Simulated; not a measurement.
# Li2O (Fm-3m): O_i (8-fold void), q = −1

Aim: the structure, spin and electronic states of O_i (8-fold void) in Li2O (Fm-3m) with charge −1. The model is a cell of 81 host atoms with 1 O put in.

Calculated with an electronic-structure code; plane-wave PAW DFT, PBEsol; relaxation and single points of a defect supercell at fixed charge in a uniform background.

## 1. The starting structure

The cell holds 82 atoms: 54 Li and 28 O. Its edges and angles: a = 9.712 Å, b = 9.712 Å, c = 9.712 Å, α = 60.0°, β = 60.0°, γ = 60.0°. It derives from Li2O (space group Fm-3m). Nearest the centre at fractional (0.167, 0.833, 0.833): O82 at 0.00 Å, Li16 at 1.98 Å, Li53 at 1.98 Å, Li22 at 1.98 Å, Li26 at 1.98 Å, Li20 at 1.98 Å, Li79 at 1.98 Å, Li8 at 1.98 Å. The cell carries charge −1.

The host's dielectric constants go in as inputs: 2.94 for the electrons alone, 7.44 with the ions, from a response run on this crystal (DFPT, PBEsol) at that run's own cell.

The cell's shortest repeat is 9.7 Å.

Spin is on, and the cell's moment is fixed at 1 μB.

## 2. Relaxing the atoms, PBEsol

Each atom starts 0.05 Å or so off its site in a random direction: a symmetric start keeps its symmetry, and would miss off-centre moves and Jahn–Teller distortions. Forces are taken at one point at (¼, ¼, ¼). The cell holds 1 electron more than the neutral one, with a uniform background that keeps it neutral on the whole. The electron count is odd, so at least one spin is unpaired; this run locks the moment at 1 μB.

qm1_M1.relax/input.yaml

```yaml
crystal:
  lattice:
    - [0.0, 6.86718926, 6.86718926]
    - [6.86718926, 0.0, 6.86718926]
    - [6.86718926, 6.86718926, 0.0]
  atoms:
    - { symbol: Li, position: [0.25, 0.25, 0.25] }
    - { symbol: Li, position: [0.08333333, 0.08333333, 0.08333333] }
    - { symbol: O, position: [0.0, 0.0, 0.0] }
    - { symbol: Li, position: [0.25, 0.25, 0.58333333] }
    - { symbol: Li, position: [0.08333333, 0.08333333, 0.41666667] }
    - { symbol: O, position: [0.0, 0.0, 0.33333333] }
    - { symbol: Li, position: [0.25, 0.25, 0.91666667] }
    - { symbol: Li, position: [0.08333333, 0.08333333, 0.75] }
    - { symbol: O, position: [0.0, 0.0, 0.66666667] }
    - { symbol: Li, position: [0.25, 0.58333333, 0.25] }
    - { symbol: Li, position: [0.08333333, 0.41666667, 0.08333333] }
    - { symbol: O, position: [0.0, 0.33333333, 0.0] }
    - { symbol: Li, position: [0.25, 0.58333333, 0.58333333] }
    - { symbol: Li, position: [0.08333333, 0.41666667, 0.41666667] }
    - { symbol: O, position: [0.0, 0.33333333, 0.33333333] }
    - { symbol: Li, position: [0.25, 0.58333333, 0.91666667] }
    - { symbol: Li, position: [0.08333333, 0.41666667, 0.75] }
    - { symbol: O, position: [0.0, 0.33333333, 0.66666667] }
    - { symbol: Li, position: [0.25, 0.91666667, 0.25] }
    - { symbol: Li, position: [0.08333333, 0.75, 0.08333333] }
    - { symbol: O, position: [0.0, 0.66666667, 0.0] }
    - { symbol: Li, position: [0.25, 0.91666667, 0.58333333] }
    - { symbol: Li, position: [0.08333333, 0.75, 0.41666667] }
    - { symbol: O, position: [0.0, 0.66666667, 0.33333333] }
    - { symbol: Li, position: [0.25, 0.91666667, 0.91666667] }
    - { symbol: Li, position: [0.08333333, 0.75, 0.75] }
    - { symbol: O, position: [0.0, 0.66666667, 0.66666667] }
    - { symbol: Li, position: [0.58333333, 0.25, 0.25] }
    - { symbol: Li, position: [0.41666667, 0.08333333, 0.08333333] }
    - { symbol: O, position: [0.33333333, 0.0, 0.0] }
    - { symbol: Li, position: [0.58333333, 0.25, 0.58333333] }
    - { symbol: Li, position: [0.41666667, 0.08333333, 0.41666667] }
    - { symbol: O, position: [0.33333333, 0.0, 0.33333333] }
    - { symbol: Li, position: [0.58333333, 0.25, 0.91666667] }
    - { symbol: Li, position: [0.41666667, 0.08333333, 0.75] }
    - { symbol: O, position: [0.33333333, 0.0, 0.66666667] }
    - { symbol: Li, position: [0.58333333, 0.58333333, 0.25] }
    - { symbol: Li, position: [0.41666667, 0.41666667, 0.08333333] }
    - { symbol: O, position: [0.33333333, 0.33333333, 0.0] }
    - { symbol: Li, position: [0.58333333, 0.58333333, 0.58333333] }
    - { symbol: Li, position: [0.41666667, 0.41666667, 0.41666667] }
    - { symbol: O, position: [0.33333333, 0.33333333, 0.33333333] }
    - { symbol: Li, position: [0.58333333, 0.58333333, 0.91666667] }
    - { symbol: Li, position: [0.41666667, 0.41666667, 0.75] }
    - { symbol: O, position: [0.33333333, 0.33333333, 0.66666667] }
    - { symbol: Li, position: [0.58333333, 0.91666667, 0.25] }
    - { symbol: Li, position: [0.41666667, 0.75, 0.08333333] }
    - { symbol: O, position: [0.33333333, 0.66666667, 0.0] }
    - { symbol: Li, position: [0.58333333, 0.91666667, 0.58333333] }
    - { symbol: Li, position: [0.41666667, 0.75, 0.41666667] }
    - { symbol: O, position: [0.33333333, 0.66666667, 0.33333333] }
    - { symbol: Li, position: [0.58333333, 0.91666667, 0.91666667] }
    - { symbol: Li, position: [0.41666667, 0.75, 0.75] }
    - { symbol: O, position: [0.33333333, 0.66666667, 0.66666667] }
    - { symbol: Li, position: [0.91666667, 0.25, 0.25] }
    - { symbol: Li, position: [0.75, 0.08333333, 0.08333333] }
    - { symbol: O, position: [0.66666667, 0.0, 0.0] }
    - { symbol: Li, position: [0.91666667, 0.25, 0.58333333] }
    - { symbol: Li, position: [0.75, 0.08333333, 0.41666667] }
    - { symbol: O, position: [0.66666667, 0.0, 0.33333333] }
    - { symbol: Li, position: [0.91666667, 0.25, 0.91666667] }
    - { symbol: Li, position: [0.75, 0.08333333, 0.75] }
    - { symbol: O, position: [0.66666667, 0.0, 0.66666667] }
    - { symbol: Li, position: [0.91666667, 0.58333333, 0.25] }
    - { symbol: Li, position: [0.75, 0.41666667, 0.08333333] }
    - { symbol: O, position: [0.66666667, 0.33333333, 0.0] }
    - { symbol: Li, position: [0.91666667, 0.58333333, 0.58333333] }
    - { symbol: Li, position: [0.75, 0.41666667, 0.41666667] }
    - { symbol: O, position: [0.66666667, 0.33333333, 0.33333333] }
    - { symbol: Li, position: [0.91666667, 0.58333333, 0.91666667] }
    - { symbol: Li, position: [0.75, 0.41666667, 0.75] }
    - { symbol: O, position: [0.66666667, 0.33333333, 0.66666667] }
    - { symbol: Li, position: [0.91666667, 0.91666667, 0.25] }
    - { symbol: Li, position: [0.75, 0.75, 0.08333333] }
    - { symbol: O, position: [0.66666667, 0.66666667, 0.0] }
    - { symbol: Li, position: [0.91666667, 0.91666667, 0.58333333] }
    - { symbol: Li, position: [0.75, 0.75, 0.41666667] }
    - { symbol: O, position: [0.66666667, 0.66666667, 0.33333333] }
    - { symbol: Li, position: [0.91666667, 0.91666667, 0.91666667] }
    - { symbol: Li, position: [0.75, 0.75, 0.75] }
    - { symbol: O, position: [0.66666667, 0.66666667, 0.66666667] }
    - { symbol: O, position: [0.166667, 0.833333, 0.833333] }
  host:
    repeats: [3, 3, 3]
    atoms:
      - { symbol: Li, position: [0.75, 0.75, 0.75] }
      - { symbol: Li, position: [0.25, 0.25, 0.25] }
      - { symbol: O, position: [0.0, 0.0, 0.0] }
total_charge: -1
basis:
  ecutwfc: 420
  xc_grid: 2
hamiltonian:
  xc: pbesol
  pseudopotentials: { kind: paw, paw: { folder: soft_1 }, xc_functional: pbe }
kpoints:
  mp_grid: { grid: [1, 1, 1], shift: [0.25, 0.25, 0.25] }
magnetization:
  spin_polarized: true
  initial_magnetization: 1
  spin_locking: { lock_magnetization: hard }
scf:
  occupations: { method: fixed }
  max_iter: 60
output:
  forces: true
  charged_corrections:
    epsilon: 2.94
    static_epsilon: 7.44
    defect_position: [0.166667, 0.833333, 0.833333]
relax:
  f_tol: 0.02
  max_steps: 80
  random_displacement: { amplitude: 0.05, seed: 9349 }
checkpoint:
  write: "../qm1_M1.relax.run"
  compress: false
  write_wavefunctions: true
  write_every: 100000
```

Started as:

```bash
$ dft run input.yaml --threads 4 --pin off --max-ram 7536MiB --backend cpu --events-out ev --progress --plain --runs-dir out
```

Numbers of over 12 decimals in the logs are rounded to 6 here.

What it wrote:

```text
[... repeated set-up lines and file paths are left out, and long positions are rounded to six places ...]
Engine: dft, aarch64-unknown-linux-gnu
Pseudopotentials: kind: paw
Pseudopotential: Li, paw, valence charge 3, recommended cutoff 420 eV (normal), soft_1/Li.paw
Pseudopotential: O, paw, valence charge 6, recommended cutoff 420 eV (normal), soft_1/O.paw
Functional definition: PBEsol
  exchange = pbesol_x
  correlation = pbesol_c
Crystal: 82 atoms, lattice volume = 647.690 Å³
Basis set: ecut = 420 eV, 12627 PW (Γ), exchange–correlation on 144×144×144 points (8 copies of the dense FFT grid, shifted against one another)
Bands: 248, of which v1, the nominal top of the filled ones, is band 166 counted from 1 (165 counted from 0)
Symmetry: 1 space group operations
k-points: 1
Non-local potential: Li, projectors of the file, l = 0: 3, l = 1: 2, l = 2: 1
Non-local potential: O, projectors of the file, l = 0: 2, l = 1: 2, l = 2: 1
PAW form: soft (Blöchl's): semilocal exchange-correlation on the pseudo side does not see the compensation charge
PAW frozen core: O, regenerated for the run's functional, and the local potential with it (the file was generated under x = pbe(κ = 0.804, μ = 0.219515), c = pbe(β = 0.066725))
PAW one-centre angular grid: Li, 110 points (default); XC on 64 Gauss nodes
PAW one-centre angular grid: O, 110 points (default); XC on 64 Gauss nodes
Initial density: superposition of atomic densities (chi_scale 0.1, normalization cell, long waves kept (reshape's long-wave potential 0.39 eV rms))
Starting moments: Σ|m| = 1 μB on 82 of 82 sites
Initial wavefunctions: pseudopotential atomic-orbital guess
Functional: x = pbesol(κ = 0.804, μ = 0.123457), c = pbesol(β = 0.046)
SCF iter   1: F=—  HF=-26734.417761 eV  |F-HF|=—  |Δ(HF+E_count)|=         —  Δρ=3.08e-2 (↑2.41e-2 ↓3.08e-2)  dr2=1.08e1  dr2_m=5.97e-1  M=1.000 μB ∫|m|=1.019 μB  β_m=0.30  ethr=3.10e-3  ⟨swp⟩=4.0  Hψ=1640  notcnv=0  defer=156
preconditioner: auto → Resta (q_TF=auto, 2.440 Å⁻¹)  ε∞=3.0  [insulator: Δε(μ)=0.044 eV  Ē_g=15.437 eV  n_scr=168 (ndim 8)  ℏωp=21.8 eV  f_vac=0.000  ε∞_Penn≈3.0]
spin=Collinear: Resta preconditioning applied to the charge; magnetization (m = ρ↑ − ρ↓) channel mixes plain (no charge-response kernel on spin).
SCF iter   2: F=—  HF=-26734.184362 eV  |F-HF|=—  |Δ(HF+E_count)|=   2.33e-1  Δρ=2.15e-2 (↑1.80e-2 ↓2.15e-2)  dr2=5.96e0  dr2_m=3.42e-1  M=1.000 μB ∫|m|=1.029 μB  β_m=0.65  ethr=3.10e-3  ⟨swp⟩=2.0  Hψ=521  notcnv=0  defer=159
SCF iter   3: F=—  HF=-26736.034194 eV  |F-HF|=—  |Δ(HF+E_count)|=    1.85e0  Δρ=1.14e-2 (↑8.13e-3 ↓1.14e-2)  dr2=1.63e0  dr2_m=6.64e-2  M=1.000 μB ∫|m|=1.093 μB  β_m=0.56  ethr=1.80e-3  ⟨swp⟩=2.5  Hψ=611  notcnv=0  defer=156
SCF iter   4: F=—  HF=-26735.775995 eV  |F-HF|=—  |Δ(HF+E_count)|=   2.58e-1  Δρ=2.77e-3 (↑1.76e-3 ↓2.77e-3)  dr2=8.93e-2  dr2_m=5.01e-3  M=1.000 μB ∫|m|=1.100 μB  β_m=0.54  ethr=4.92e-4  ⟨swp⟩=2.5  Hψ=625  notcnv=0  defer=161
SCF iter   5: F=—  HF=-26735.787304 eV  |F-HF|=—  |Δ(HF+E_count)|=   1.13e-2  Δρ=2.16e-3 (↑9.15e-4 ↓2.16e-3)  dr2=3.18e-2  dr2_m=5.02e-3  M=1.000 μB ∫|m|=1.101 μB  β_m=0.62  ethr=2.70e-5  ⟨swp⟩=2.0  Hψ=612  notcnv=0  defer=161
SCF iter   6: F=—  HF=-26735.802418 eV  |F-HF|=—  |Δ(HF+E_count)|=   1.51e-2  Δρ=1.26e-3 (↑5.21e-4 ↓1.26e-3)  dr2=1.13e-2  dr2_m=1.68e-3  M=1.000 μB ∫|m|=1.101 μB  β_m=0.70  ethr=9.62e-6  ⟨swp⟩=2.0  Hψ=429  notcnv=0  defer=161
SCF iter   7: F=—  HF=-26735.805155 eV  |F-HF|=—  |Δ(HF+E_count)|=   2.74e-3  Δρ=4.89e-4 (↑2.33e-4 ↓4.89e-4)  dr2=2.04e-3  dr2_m=2.47e-4  M=1.000 μB ∫|m|=1.101 μB  β_m=0.62  ethr=3.43e-6  ⟨swp⟩=2.0  Hψ=521  notcnv=0  defer=161
SCF iter   8: F=—  HF=-26735.805779 eV  |F-HF|=—  |Δ(HF+E_count)|=   6.24e-4  Δρ=1.73e-4 (↑5.15e-5 ↓1.73e-4)  dr2=1.17e-4  dr2_m=4.74e-5  M=1.000 μB ∫|m|=1.101 μB  β_m=0.81  ethr=6.16e-7  ⟨swp⟩=2.0  Hψ=612  notcnv=0  defer=156
SCF iter   9: F=—  HF=-26735.805806 eV  |F-HF|=—  |Δ(HF+E_count)|=   2.68e-5  Δρ=9.33e-5 (↑3.24e-5 ↓9.33e-5)  dr2=3.22e-5  dr2_m=1.41e-5  M=1.000 μB ∫|m|=1.101 μB  β_m=0.90  ethr=3.54e-8  ⟨swp⟩=2.0  Hψ=542  notcnv=0  defer=156
SCF iter  10: F=—  HF=-26735.805820 eV  |F-HF|=—  |Δ(HF+E_count)|=   1.45e-5  Δρ=8.70e-5 (↑4.13e-5 ↓8.70e-5)  dr2=5.11e-5  dr2_m=9.30e-6  M=1.000 μB ∫|m|=1.101 μB  β_m=0.89  ethr=3.02e-9  ⟨swp⟩=4.0  Hψ=1061  notcnv=0
SCF iter  11: F=—  HF=-26735.805819 eV  |F-HF|=—  |Δ(HF+E_count)|=   1.35e-6  Δρ=2.71e-5 (↑1.59e-5 ↓2.71e-5)  dr2=5.98e-6  dr2_m=7.70e-7  M=1.000 μB ∫|m|=1.101 μB  β_m=0.89  ethr=3.02e-9  ⟨swp⟩=1.5  Hψ=1293  notcnv=0
SCF iter  12: F=—  HF=-26735.805819 eV  |F-HF|=—  |Δ(HF+E_count)|=   5.75e-7  Δρ=1.76e-5 (↑1.07e-5 ↓1.76e-5)  dr2=3.08e-6  dr2_m=3.02e-7  M=1.000 μB ∫|m|=1.101 μB  β_m=0.78  ethr=1.81e-9  ⟨swp⟩=3.5  Hψ=1038  notcnv=0
SCF iter  13: F=-26735.805818 eV  HF=-26735.805819 eV  |F-HF|=6.69e-7  |Δ(HF+E_count)|=   2.83e-7  Δρ=1.14e-5 (↑5.37e-6 ↓1.14e-5)  dr2=9.69e-7  dr2_m=1.55e-7  M=1.000 μB ∫|m|=1.101 μB  ethr=9.29e-10  ⟨swp⟩=3.0  Hψ=768  notcnv=0
SCF 1 converged in 13 iterations: F = -26735.805818 eV  dr2 = 9.69e-7
  greatest PAW one-centre occupation: 1.000 electrons in one spin orbital (limit 2), on the Li atom at site 15 (counted from 0), in its partial waves of l = 0
relax step   1: F+E_penalty+E_count = -26735.80581841 eV  Δ(F+E_penalty+E_count) = +0.000e0 eV  max|allowed force component| = 3.439e0 eV/Å  Δτ_max = 0.0000 Å  (13 SCF iters, dr2 threshold 1.00e-5 eV, accepted)
[... the SCF cycles and remarks between the steps are left out from here to the last step ...]
relax step   2: F+E_penalty+E_count = -26737.73914689 eV  Δ(F+E_penalty+E_count) = -1.933e0 eV  max|allowed force component| = 1.505e0 eV/Å  Δτ_max = 0.1276 Å  (8 SCF iters, dr2 threshold 1.00e-4 eV, accepted)
relax step   3: F+E_penalty+E_count = -26738.44621300 eV  Δ(F+E_penalty+E_count) = -7.071e-1 eV  max|allowed force component| = 2.451e-1 eV/Å  Δτ_max = 0.1122 Å  (8 SCF iters, dr2 threshold 1.00e-4 eV, accepted)
relax step   4: F+E_penalty+E_count = -26738.46419134 eV  Δ(F+E_penalty+E_count) = -1.798e-2 eV  max|allowed force component| = 8.233e-2 eV/Å  Δτ_max = 0.0166 Å  (7 SCF iters, dr2 threshold 3.75e-6 eV, accepted)
relax step   5: F+E_penalty+E_count = -26738.47530104 eV  Δ(F+E_penalty+E_count) = -1.111e-2 eV  max|allowed force component| = 3.144e-1 eV/Å  Δτ_max = 0.1032 Å  (10 SCF iters, dr2 threshold 4.24e-7 eV, accepted)
relax step   6: F+E_penalty+E_count = -26738.48783533 eV  Δ(F+E_penalty+E_count) = -1.253e-2 eV  max|allowed force component| = 1.651e-1 eV/Å  Δτ_max = 0.0679 Å  (9 SCF iters, dr2 threshold 1.12e-5 eV, accepted)
relax step   7: F+E_penalty+E_count = -26738.51163743 eV  Δ(F+E_penalty+E_count) = -2.380e-2 eV  max|allowed force component| = 8.980e-2 eV/Å  Δτ_max = 0.0319 Å  (8 SCF iters, dr2 threshold 7.51e-6 eV, accepted)
relax step   8: F+E_penalty+E_count = -26738.50456106 eV  Δ(F+E_penalty+E_count) = +7.076e-3 eV  max|allowed force component| = 1.910e-1 eV/Å  Δτ_max = 0.0432 Å  (7 SCF iters, dr2 threshold 2.22e-6 eV, rejected (line search))
relax step   9: F+E_penalty+E_count = -26738.51637482 eV  Δ(F+E_penalty+E_count) = -4.737e-3 eV  max|allowed force component| = 2.004e-2 eV/Å  Δτ_max = 0.0216 Å  (8 SCF iters, accepted)
relax step  10: F+E_penalty+E_count = -26738.51600146 eV  Δ(F+E_penalty+E_count) = +3.734e-4 eV  max|allowed force component| = 3.120e-2 eV/Å  Δτ_max = 0.0037 Å  (7 SCF iters, rejected (line search))
SCF iter   1: F=—  HF=-26738.516012 eV  |F-HF|=—  |Δ(HF+E_count)|=         —  Δρ=2.12e-4 (↑1.24e-4 ↓2.12e-4)  dr2=4.19e-4  dr2_m=3.96e-5  M=1.000 μB ∫|m|=1.103 μB  β_m=0.30  ethr=1.23e-6  ⟨swp⟩=4.0  Hψ=847  notcnv=0  defer=161
SCF iter   2: F=—  HF=-26738.515998 eV  |F-HF|=—  |Δ(HF+E_count)|=   1.40e-5  Δρ=1.22e-4 (↑9.08e-5 ↓1.22e-4)  dr2=1.30e-4  dr2_m=1.34e-5  M=1.000 μB ∫|m|=1.103 μB  β_m=0.45  ethr=1.27e-7  ⟨swp⟩=2.0  Hψ=688  notcnv=0  defer=156
SCF iter   3: F=—  HF=-26738.516023 eV  |F-HF|=—  |Δ(HF+E_count)|=   2.48e-5  Δρ=5.64e-5 (↑3.69e-5 ↓5.64e-5)  dr2=3.14e-5  dr2_m=3.06e-6  M=1.000 μB ∫|m|=1.102 μB  β_m=0.53  ethr=3.91e-8  ⟨swp⟩=2.0  Hψ=453  notcnv=0  defer=156
SCF iter   4: F=—  HF=-26738.516709 eV  |F-HF|=—  |Δ(HF+E_count)|=   6.86e-4  Δρ=9.50e-6 (↑7.37e-6 ↓9.50e-6)  dr2=1.33e-6  dr2_m=8.63e-8  M=1.000 μB ∫|m|=1.102 μB  β_m=0.53  ethr=9.49e-9  ⟨swp⟩=2.0  Hψ=535  notcnv=0  defer=156
SCF iter   5: F=—  HF=-26738.516709 eV  |F-HF|=—  |Δ(HF+E_count)|=   9.91e-8  Δρ=5.23e-6 (↑3.98e-6 ↓5.23e-6)  dr2=2.66e-7  dr2_m=2.98e-8  M=1.000 μB ∫|m|=1.102 μB  β_m=0.67  ethr=4.02e-10  ⟨swp⟩=2.0  Hψ=562  notcnv=0  defer=156
SCF iter   6: F=—  HF=-26738.516709 eV  |F-HF|=—  |Δ(HF+E_count)|=   1.12e-7  Δρ=3.49e-6 (↑2.07e-6 ↓3.49e-6)  dr2=1.60e-7  dr2_m=7.44e-9  M=1.000 μB ∫|m|=1.102 μB  β_m=0.57  ethr=3.02e-11  ⟨swp⟩=3.0  Hψ=1058  notcnv=0
SCF iter   7: F=-26738.516709 eV  HF=-26738.516709 eV  |F-HF|=3.38e-10  |Δ(HF+E_count)|=   1.62e-8  Δρ=8.20e-7 (↑5.04e-7 ↓8.20e-7)  dr2=5.28e-9  dr2_m=7.81e-10  M=1.000 μB ∫|m|=1.102 μB  ethr=3.02e-11  ⟨swp⟩=3.0  Hψ=1058  notcnv=0
SCF 11 converged in 7 iterations: F = -26738.516709 eV  dr2 = 5.28e-9
relax step  11: F+E_penalty+E_count = -26738.51670946 eV  Δ(F+E_penalty+E_count) = -3.346e-4 eV  max|allowed force component| = 1.038e-2 eV/Å  Δτ_max = 0.0018 Å  (7 SCF iters, accepted)
NSCF: frozen V_eff on 1 k-points
the band table was solved once a step of the walk had ended and its energy, with any forces and stress, was formed, with the checks that follow a solve (2445 applications of the Hamiltonian). They found nothing against the state; [...]
SCF converged after 7 iterations
Stability checked in part: among states of this total moment the steps that led to this state did not find it unstable. No probe was made; neither looks for a lower state of another moment (fixed_total_moment; see scf.lower_state_search)
Magnetization: 1.0000 μB (166.0000 up, 165.0000 down)
Absolute magnetization: 1.1001 μB (∫|ρ↑−ρ↓|, with the PAW one-centre terms)
Spin contamination: 0.0026 ħ² per cell (⟨S²⟩ above its minimum at these occupations)
Per-site moments (μB) at R_I (Å): [(6.640201118101362e-6, 0.815216), (3.198711879310986e-5, 0.769958), (0.000509358, 0.768672), [... 79 left out ...]
Free energy (F): -26738.516709 eV
Harris-Foulkes:  -26738.516709 eV  (|F-HF|=3.38e-10)
Internal energy: -26738.516709 eV  (E = F + TS)
E sigma→0 (E₀):  -26738.516709 eV
Fermi energy:    4.067811 (↑ 3.878073, ↓ 4.067811) eV
--- Per-component energies (eV) ---
  E_band       = -4587.096678
  E_kinetic    = 5716.944472
  E_local      = -15838.323351  (includes V_loc(G=0)·N_el)
  E_nonlocal   = 445.844551
  E_hartree    = 5225.025519
  E_xc         = -2524.600514
  E_vxc        = -3250.285559  (∫ρ·V_xc dr)
  E_paw        = -5623.539614  (= ΣΔE_a)
  E_vpaw       = -2111.364508  (= ΣTr[D̂ρ^β])
  E_aug_tail   = 0.037332  (compensation charges beyond the density's cutoff)
  E_ewald      = -14140.893166
  E_core_change = 0.988062  (= ΣΔE_core)
  E_smearing   = -0.000000  (= −TS)
  E_closure    = 0.000000  (closes the sum)
  E_deformation_potential = -17.907993  (in the stress; not in F)
  Σ components = -26738.516709   (vs F -26738.516709, Δ=0.00e0)
--- Forces (eV/Å), atoms counted from 1 ---
  atom   1  Li    -0.00066116    -0.00350443     0.00089546
  atom   2  Li     0.00328991     0.00415627     0.00208376
  [... 5 atoms left out ...]
  atom   8  Li    -0.00685377     0.00973336    -0.00030994
  [... 7 atoms left out ...]
  atom  16  Li     0.00555934    -0.00786410     0.00200781
  [... 3 atoms left out ...]
  atom  20  Li     0.00525181     0.00572045    -0.00359823
  [... 1 atom left out ...]
  atom  22  Li     0.00454349    -0.00470823     0.00201538
  [... 2 atoms left out ...]
  atom  25  Li    -0.00187024    -0.00859897     0.00137988
  atom  26  Li     0.00030117     0.00141991    -0.00508786
  [... 26 atoms left out ...]
  atom  53  Li     0.00267775     0.00184139     0.00041052
  atom  54  O      0.00330604    -0.00089476     0.00140952
  [... 24 atoms left out ...]
  atom  79  Li    -0.00356549    -0.00416128    -0.00099168
  [... 2 atoms left out ...]
  atom  82  O     -0.00119960     0.00062471     0.00252192
  max |Σ_I F_I| component: 8.20e-6 eV/Å
--- Charged-cell corrections in eV (Makov–Payne, q = -1.000 e, ε = 7.440) ---
  F (periodic)     = -26738.516709  (uncorrected; the corrections below are reported, never added to it)
  E_corr1          = +0.323047  (monopole, q²α_M/2εL)
  F Makov-Payne    = -26738.193662  (F + E_corr1; no measured alignment; for a localised charge, not one spread in a band: unchecked)
  no potential alignment in this run, which stands beside a crystal: run the host's input off dft write-host-input, and read the two finished runs by dft place-levels (neither reads a slab, a wire or a sheet, whose cell leaves a vacuum)
--- Band table (eV) ---
  k-point 0 ↑: bands = ["-39.2832", "-39.2199", "-39.2124", "-39.2101", [... 240 left out ...] "16.3817", "16.4271", "16.4492", "16.5284"]
  k-point 0 ↓: bands = ["-39.2832", "-39.2199", "-39.2125", "-39.2101", [... 240 left out ...] "16.3857", "16.4485", "16.4529", "16.5387"]
--- Relaxed structure (11 steps of the walk, 9 accepted, 0 SCFs on fresh bases) ---
  F+E_penalty+E_count = -26738.51670946 eV   max|allowed force component| = 1.038e-2 eV/Å
  atoms:
    - { symbol: Li, position: [0.249973, 0.250420, 0.249718] }
    - { symbol: Li, position: [0.080990, 0.086262, 0.085078] }
    [... 5 atoms left out ...]
    - { symbol: Li, position: [0.080216, 0.075825, 0.755299] }
    [... 7 atoms left out ...]
    - { symbol: Li, position: [0.253407, 0.591915, 0.910546] }
    [... 3 atoms left out ...]
    - { symbol: Li, position: [0.089138, 0.755931, 0.075310] }
    [... 1 atom left out ...]
    - { symbol: Li, position: [0.244918, 0.911520, 0.590533] }
    [... 2 atoms left out ...]
    - { symbol: Li, position: [0.244173, 0.911155, 0.919343] }
    - { symbol: Li, position: [0.089486, 0.756724, 0.746782] }
    [... 26 atoms left out ...]
    - { symbol: Li, position: [0.408452, 0.747490, 0.755511] }
    - { symbol: O, position: [0.351603, 0.649482, 0.648334] }
    [... 24 atoms left out ...]
    - { symbol: Li, position: [0.925179, 0.920324, 0.910796] }
    [... 2 atoms left out ...]
    - { symbol: O, position: [0.166819, 0.833902, 0.833019] }
```

The job ended after 2.5 min (4 threads of Arm Neoverse V2, shared host; peak memory 2 GiB; 9.6 min of CPU time).

(Continued in part 2 of 2.)

[Logs are printed without paths, hosts, clocks, repeated set-up lines and the standing remarks that a program may print on its own settings, such as how far it seeks lower states.]

[Hosts, paths, dates, database ids (printed as entryN), source tags and the programs' standing remarks are cut or masked in the printed files.]

[A defect's name tells the site on which it was built; relaxed atoms can leave that site.]

[For some hosts the program warned that the k-mesh of the response run may be too coarse for force constants and the static dielectric constant; such warnings are not shown here.]
